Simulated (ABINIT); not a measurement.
# CdSe (F-43m): a self-consistent loop beyond G0W0, cycle by cycle, part 2 of 3

How far does self-consistency move the gap of CdSe (F-43m)?

ABINIT 10.8.3; LDA and many-body steps on it, plane waves. Known limits of the many-body steps: not at the basis limit; mesh may overstate the screening; screening runs away on this mesh; no spin-orbit coupling; coarse k mesh.

So far. Step 5 (evGW0, cycle 1): Against G0W0 in ABINIT (4×4×4 mesh, 101 bands, screening to 106.1 eV, Godby-Needs plasmon pole), the gap moves by +0.162 eV. This first cycle still uses the starting levels; it takes the full correction, at all points of the mesh, and its linearised value is 0.959 eV. Step 6 (evGW0, cycle 2): Against the cycle before, the gap moves by −0.065 eV.

### 7. evGW0, cycle 3

Level of this step: evGW0 on LDA, plane waves, norm-conserving pseudopotentials (ABINIT).

File run.abi:

```
acell 3*1.0 Angstrom
rprim 
  -0.000000000000 3.070271198600 3.070271198600
  3.070271198600 -0.000000000000 3.070271198600
  3.070271198600 3.070271198600 -0.000000000000
ntypat 2
znucl 48 34
natom 2
typat 1 2
xred 
  0.000000000000 0.000000000000 0.000000000000
  0.750000000000 0.750000000000 0.750000000000
pp_dirpath "pseudos"
pseudos "Cd.upf, Se.upf"
ecut 48
ngkpt 4 4 4
nshiftk 1
shiftk 0 0 0
kptopt 1
chksymbreak 0
istwfk *1
occopt 1
irdwfk 1
optdriver 4
nband 101
gwcalctyp 10
ecutsigx 48
symsigma 1
nkptgw 8
kptgw 
  0.0000000000 0.0000000000 0.0000000000
  0.2500000000 0.0000000000 0.0000000000
  0.5000000000 0.0000000000 0.0000000000
  0.2500000000 0.2500000000 0.0000000000
  0.5000000000 0.2500000000 0.0000000000
  -0.2500000000 0.2500000000 0.0000000000
  0.5000000000 0.5000000000 0.0000000000
  -0.2500000000 0.5000000000 0.2500000000
bdgw 
  15 27
  15 27
  15 27
  15 27
  15 27
  15 27
  15 27
  15 27
ecuteps 3.9
irdscr 1
ppmodel 1
irdqps 1
indata_prefix "in"
outdata_prefix "out"
tmpdata_prefix "tmp"
```

On the command line:

```sh
> OMP_NUM_THREADS=1 mpirun -n 8 abinit run.abi > log
```

The log of the run:

```text
.Version 10.8.3 of ABINIT. v10.8.2 released Aug 2026.

 Symmetries : space group F-4 3 m (#216); Bravais cF (face-center cubic)
[... echo of the input left out ...]
== DATASET  1 ==================================================================
-   mpi_nproc: 8, omp_nthreads: 1 (-1 if OMP is not activated)

--- !DatasetInfo
iteration_state: {dtset: 1, }
dimensions: {natom: 2, nkpt: 8, mband: 101, nsppol: 1, nspinor: 1, nspden: 1, mpw: 6230, }
cutoff_energies: {ecut:  48.0, pawecutdg:  -1.0, }
[...]
.  kptgw no:  3; Maximum DeltaE = (   0.000  -0.001) for band index:  6
[...]
.  kptgw no:  7; Maximum DeltaE = (  -0.000   0.000) for band index: 11
.  kptgw no:  8; Maximum DeltaE = (   0.014  -0.004) for band index: 13

== END DATASET(S) ==============================================================
================================================================================

 -outvars: echo values of variables after computation  --------
           etotal      0.0000000000E+00
            nband         101
             nkpt           8
          spgroup         216
 [... the other variables as echoed above ...]

 Calculation completed.
```

Wall time 47 s (8 MPI ranks of Arm Neoverse V2, shared host); peak memory 3.8 GiB.

This step gave:

| Quantity | Value |
| --- | --- |
| quasiparticle gap on the mesh | 1.06 eV |
| gap of the density functional on the mesh | 0.2672 eV |
| k of the valence top | 0, 0, 0 |
| k of the conduction bottom | 0, 0, 0 |
| least direct quasiparticle gap on the computed points | 1.06 eV |

Against the cycle before, the gap moves by +0.004 eV.

### 8. Screening, 4×4×4 mesh, 101 bands, screening to 106.1 eV

This step: RPA screening on LDA, plane waves, norm-conserving pseudopotentials.

File run.abi:

```
acell 3*1.0 Angstrom
rprim 
  -0.000000000000 3.070271198600 3.070271198600
  3.070271198600 -0.000000000000 3.070271198600
  3.070271198600 3.070271198600 -0.000000000000
ntypat 2
znucl 48 34
natom 2
typat 1 2
xred 
  0.000000000000 0.000000000000 0.000000000000
  0.750000000000 0.750000000000 0.750000000000
pp_dirpath "pseudos"
pseudos "Cd.upf, Se.upf"
ecut 48
ngkpt 4 4 4
nshiftk 1
shiftk 0 0 0
kptopt 1
chksymbreak 0
istwfk *1
occopt 1
irdwfk 1
optdriver 3
nband 101
ecuteps 3.9
inclvkb 2
awtr 1
symchi 1
gwcalctyp 10
mbpt_sciss 0.923 eV
nqptdm 1
qptdm 
  0 0 0
indata_prefix "in"
outdata_prefix "out"
tmpdata_prefix "tmp"
```

The log of the run:

```text
.Version 10.8.3 of ABINIT. v10.8.2 released Aug 2026.

 Symmetries : space group F-4 3 m (#216); Bravais cF (face-center cubic)
[... echo of the input left out ...]
== DATASET  1 ==================================================================
-   mpi_nproc: 8, omp_nthreads: 1 (-1 if OMP is not activated)

--- !DatasetInfo
iteration_state: {dtset: 1, }
dimensions: {natom: 2, nkpt: 8, mband: 101, nsppol: 1, nspinor: 1, nspden: 1, mpw: 6230, }
cutoff_energies: {ecut:  48.0, pawecutdg:  -1.0, }
electrons: {nelect:   4.40000000E+01, charge:   0.00000000E+00, occopt:   1.00000000E+00, tsmear:   1.00000000E-02, }

 SCREENING: Calculation of the susceptibility and dielectric matrices

 Based on a program developped by R.W. Godby, V. Olevano, G. Onida, and L. Reining.
 Incorporated in ABINIT by V. Olevano, G.-M. Rignanese, and M. Torrent.
.Using double precision arithmetic ; gwpc =  8

[... cell and pseudopotentials left out ...]
--------------------------------------------------------------------------------

 ==== K-mesh for the wavefunctions ====
 Number of points in the irreducible wedge :     8
[... list of points left out ...]
 Together with 24 symmetry operations and time-reversal symmetry
 yields    64 points in the full Brillouin Zone.

 ==== Q-mesh for the screening function ====
 Number of points in the irreducible wedge :     8
[... list of points left out ...]
 Together with 24 symmetry operations and time-reversal symmetry
 yields    64 points in the full Brillouin Zone.

 setmesh: FFT mesh size selected  =    36x   36x   36
          total number of points  =        46656

 vcoul_init : cutoff-mode = AUXILIARY_FUNCTION
 q-points for optical limit:   1
     1)      0.000010    0.000020    0.000030

 Dielectric matrix will be calculated only for some
 selected q points provided by the user through the input variables
 nqptdm and qptdm

- screening: taking advantage of time-reversal symmetry
- Maximum band index for partially occupied states nbvw = 22
- Remaining bands to be divided among processors   nbcw = 79
- Number of bands treated by each node ~9

 rdqps: reading QP wavefunctions of the previous step
        looking for file in_QPS
 file not found, 1st iteration initialized with KS eigenelements

 screening : performing a first self-consistency
 update of the energies in W by a scissor operator
 applying a scissor operator of [eV] :   0.923

 Number of electrons calculated from density =   44.0000; Expected =   44.0000
 average of density, n =  0.112641
 r_s =    1.2845
 omega_plasma =   32.3745 [eV]

 calculating chi0 at frequencies [eV] :
  1    0.000000E+00    0.000000E+00
  2    0.000000E+00    3.237453E+01

--------------------------------------------------------------------------------
  q-point number  1        q = ( 0.000000, 0.000000, 0.000000) [r.l.u.]
--------------------------------------------------------------------------------
[... chi0 elements left out ...]
 For q-point:  0.000010 0.000020 0.000030
  dielectric constant =  91.1627
  dielectric constant without local fields =  92.7366

  Average fulfillment of the sum rule on Im[epsilon] for q-point    1 :     41.27  [%]
[... wings left out ...]
== END DATASET(S) ==============================================================
================================================================================

 -outvars: echo values of variables after computation  --------
           etotal      0.0000000000E+00
            nband         101
             nkpt           8
          spgroup         216
 [... the other variables as echoed above ...]

 Calculation completed.
```

Wall time 7.1 s (8 MPI ranks); peak memory 2.3 GiB; 56 s of CPU time.

Numbers from this step:

| Quantity | Value |
| --- | --- |
| ε∞ with local fields, on this mesh, along the program's q direction | 91.16 |
| the same without local fields | 92.74 |
| plasma frequency | 32.37 eV |
| plane waves in the screening matrix | 137 |

This screening uses the functional's bands under a rigid shift, the mean opening of the cycle before.

### 9. Screening, 4×4×4 mesh, 101 bands, screening to 106.1 eV

This step: RPA screening on LDA from quasiparticle energies, plane waves, norm-conserving pseudopotentials.

run.abi, as its differences from that of step 8:

```diff
@@ -29,7 +29,13 @@
 symchi 1
+irdqps 1
 gwcalctyp 10
-mbpt_sciss 0.923 eV
-nqptdm 1
+nqptdm 7
 qptdm 
-  0 0 0
+  0.2500000000 0.0000000000 0.0000000000
+  0.5000000000 0.0000000000 0.0000000000
+  0.2500000000 0.2500000000 0.0000000000
+  0.5000000000 0.2500000000 0.0000000000
+  -0.2500000000 0.2500000000 0.0000000000
+  0.5000000000 0.5000000000 0.0000000000
+  -0.2500000000 0.5000000000 0.2500000000
 indata_prefix "in"
```

File mrgscr.stdin:

```
2
merged
q0_SCR
out_SCR
1
```

On the command line:

```sh
> OMP_NUM_THREADS=1 mpirun -n 8 abinit run.abi > log; mrgscr < mrgscr.stdin
```

The log of the run:

```text
.Version 10.8.3 of ABINIT. v10.8.2 released Aug 2026.

 Symmetries : space group F-4 3 m (#216); Bravais cF (face-center cubic)
[... echo of the input left out ...]
== DATASET  1 ==================================================================
-   mpi_nproc: 8, omp_nthreads: 1 (-1 if OMP is not activated)

--- !DatasetInfo
iteration_state: {dtset: 1, }
dimensions: {natom: 2, nkpt: 8, mband: 101, nsppol: 1, nspinor: 1, nspden: 1, mpw: 6230, }
cutoff_energies: {ecut:  48.0, pawecutdg:  -1.0, }
[...]
q-point number  1        q = ( 0.250000, 0.000000, 0.000000) [r.l.u.]
--------------------------------------------------------------------------------
[... chi0 elements left out ...]
  Average fulfillment of the sum rule on Im[epsilon] for q-point    2 :     51.50  [%]

--------------------------------------------------------------------------------
  q-point number  2        q = ( 0.500000, 0.000000, 0.000000) [r.l.u.]
--------------------------------------------------------------------------------
[... chi0 elements left out ...]
  Average fulfillment of the sum rule on Im[epsilon] for q-point    3 :     46.92  [%]

 [... 5 further q-points ...]
```

Elapsed: 28 s, on 8 MPI ranks; peak memory 2.3 GiB.

This step gave:

```
plasma frequency                    : 32.37 eV
plane waves in the screening matrix : 137
```

This screening reads the quasiparticle levels of the cycle before.

### 10. evGW, cycle 1

This step: evGW on LDA, plane waves, norm-conserving pseudopotentials.

run.abi, as its differences from that of step 9:

```diff
@@ -23,12 +23,10 @@
 irdwfk 1
-optdriver 3
+optdriver 4
 nband 101
-ecuteps 3.9
-inclvkb 2
-awtr 1
-symchi 1
-irdqps 1
 gwcalctyp 10
-nqptdm 7
-qptdm 
+ecutsigx 48
+symsigma 1
+nkptgw 8
+kptgw 
+  0.0000000000 0.0000000000 0.0000000000
   0.2500000000 0.0000000000 0.0000000000
@@ -40,2 +38,15 @@
   -0.2500000000 0.5000000000 0.2500000000
+bdgw 
+  15 27
+  15 27
+  15 27
+  15 27
+  15 27
+  15 27
+  15 27
+  15 27
+ecuteps 3.9
+irdscr 1
+ppmodel 1
+irdqps 1
 indata_prefix "in"
```

On the command line:

```sh
> OMP_NUM_THREADS=1 mpirun -n 8 abinit run.abi > log
```

The log of the run:

```text
.Version 10.8.3 of ABINIT. v10.8.2 released Aug 2026.

 Symmetries : space group F-4 3 m (#216); Bravais cF (face-center cubic)
[... echo of the input left out ...]
== DATASET  1 ==================================================================
-   mpi_nproc: 8, omp_nthreads: 1 (-1 if OMP is not activated)

--- !DatasetInfo
iteration_state: {dtset: 1, }
dimensions: {natom: 2, nkpt: 8, mband: 101, nsppol: 1, nspinor: 1, nspden: 1, mpw: 6230, }
cutoff_energies: {ecut:  48.0, pawecutdg:  -1.0, }
[...]
.  kptgw no:  3; Maximum DeltaE = (   0.104   0.001) for band index:  1
[...]
.  kptgw no:  7; Maximum DeltaE = (  -0.151  -0.000) for band index:  2
.  kptgw no:  8; Maximum DeltaE = (  -0.141   0.000) for band index:  2

== END DATASET(S) ==============================================================
================================================================================

 -outvars: echo values of variables after computation  --------
           etotal      0.0000000000E+00
            nband         101
             nkpt           8
          spgroup         216
 [... the other variables as echoed above ...]

 Calculation completed.
```

Elapsed: 47 s, on 8 MPI ranks; peak memory 3.8 GiB.

This step gave:

- quasiparticle gap on the mesh: 1.173 eV
- gap of the density functional on the mesh: 0.2672 eV
- k of the valence top: 0, 0, 0
- k of the conduction bottom: 0, 0, 0
- least direct quasiparticle gap on the computed points: 1.173 eV

Against G0W0 in ABINIT (4×4×4 mesh, 101 bands, screening to 106.1 eV, Godby-Needs plasmon pole), the gap moves by +0.214 eV.

### 11. Screening, 4×4×4 mesh, 101 bands, screening to 106.1 eV

This step: RPA screening on LDA, plane waves, norm-conserving pseudopotentials.

File run.abi:

```
acell 3*1.0 Angstrom
rprim 
  -0.000000000000 3.070271198600 3.070271198600
  3.070271198600 -0.000000000000 3.070271198600
  3.070271198600 3.070271198600 -0.000000000000
ntypat 2
znucl 48 34
natom 2
typat 1 2
xred 
  0.000000000000 0.000000000000 0.000000000000
  0.750000000000 0.750000000000 0.750000000000
pp_dirpath "pseudos"
pseudos "Cd.upf, Se.upf"
ecut 48
ngkpt 4 4 4
nshiftk 1
shiftk 0 0 0
kptopt 1
chksymbreak 0
istwfk *1
occopt 1
irdwfk 1
optdriver 3
nband 101
ecuteps 3.9
inclvkb 2
awtr 1
symchi 1
gwcalctyp 10
mbpt_sciss 1.066 eV
nqptdm 1
qptdm 
  0 0 0
indata_prefix "in"
outdata_prefix "out"
tmpdata_prefix "tmp"
```

The log of the run:

```text
.Version 10.8.3 of ABINIT. v10.8.2 released Aug 2026.

 Symmetries : space group F-4 3 m (#216); Bravais cF (face-center cubic)
[... echo of the input left out ...]
== DATASET  1 ==================================================================
-   mpi_nproc: 8, omp_nthreads: 1 (-1 if OMP is not activated)

--- !DatasetInfo
iteration_state: {dtset: 1, }
dimensions: {natom: 2, nkpt: 8, mband: 101, nsppol: 1, nspinor: 1, nspden: 1, mpw: 6230, }
cutoff_energies: {ecut:  48.0, pawecutdg:  -1.0, }
[...]
[... chi0 elements left out ...]
 For q-point:  0.000010 0.000020 0.000030
  dielectric constant =  82.0677
  dielectric constant without local fields =  83.4277

  Average fulfillment of the sum rule on Im[epsilon] for q-point    1 :     41.43  [%]
[... wings left out ...]
== END DATASET(S) ==============================================================
================================================================================

 -outvars: echo values of variables after computation  --------
           etotal      0.0000000000E+00
            nband         101
             nkpt           8
          spgroup         216
 [... the other variables as echoed above ...]

 Calculation completed.
```

Elapsed: 8 s, on 8 MPI ranks; peak memory 2 GiB; 63 s of CPU time.

Numbers from this step:

* ε∞ with local fields, on this mesh, along the program's q direction: 82.07
* the same without local fields: 83.43
* plasma frequency: 32.37 eV
* plane waves in the screening matrix: 137

This screening uses the functional's bands under a rigid shift, the mean opening of the cycle before.

(Part 2 of 3 ends here.)

[Paths, hosts, dates, memory and timing lines, banners, echoed tables and standing remarks are left out of the program output.]

[Logs are printed without paths, hosts, clocks, repeated set-up lines and the standing remarks that a program may print on its own settings, such as how far it seeks lower states.]

[Runs of the session that timed out or met a known fault of the program may be left out.]

[Hosts, paths, dates, database ids (printed as entryN), source tags and the programs' standing remarks are cut or masked in the printed files.]

[G0W0 gaps are taken among the corrected bands and points alone; a level outside them can change the order at an edge.]

[Where the unnamed code stands beside ABINIT at settings called matched, ABINIT's density can come from a denser mesh and the files from another edition; pairs whose starting gaps differed by over 0.03 eV were left out, so agreement reads better than it is.]
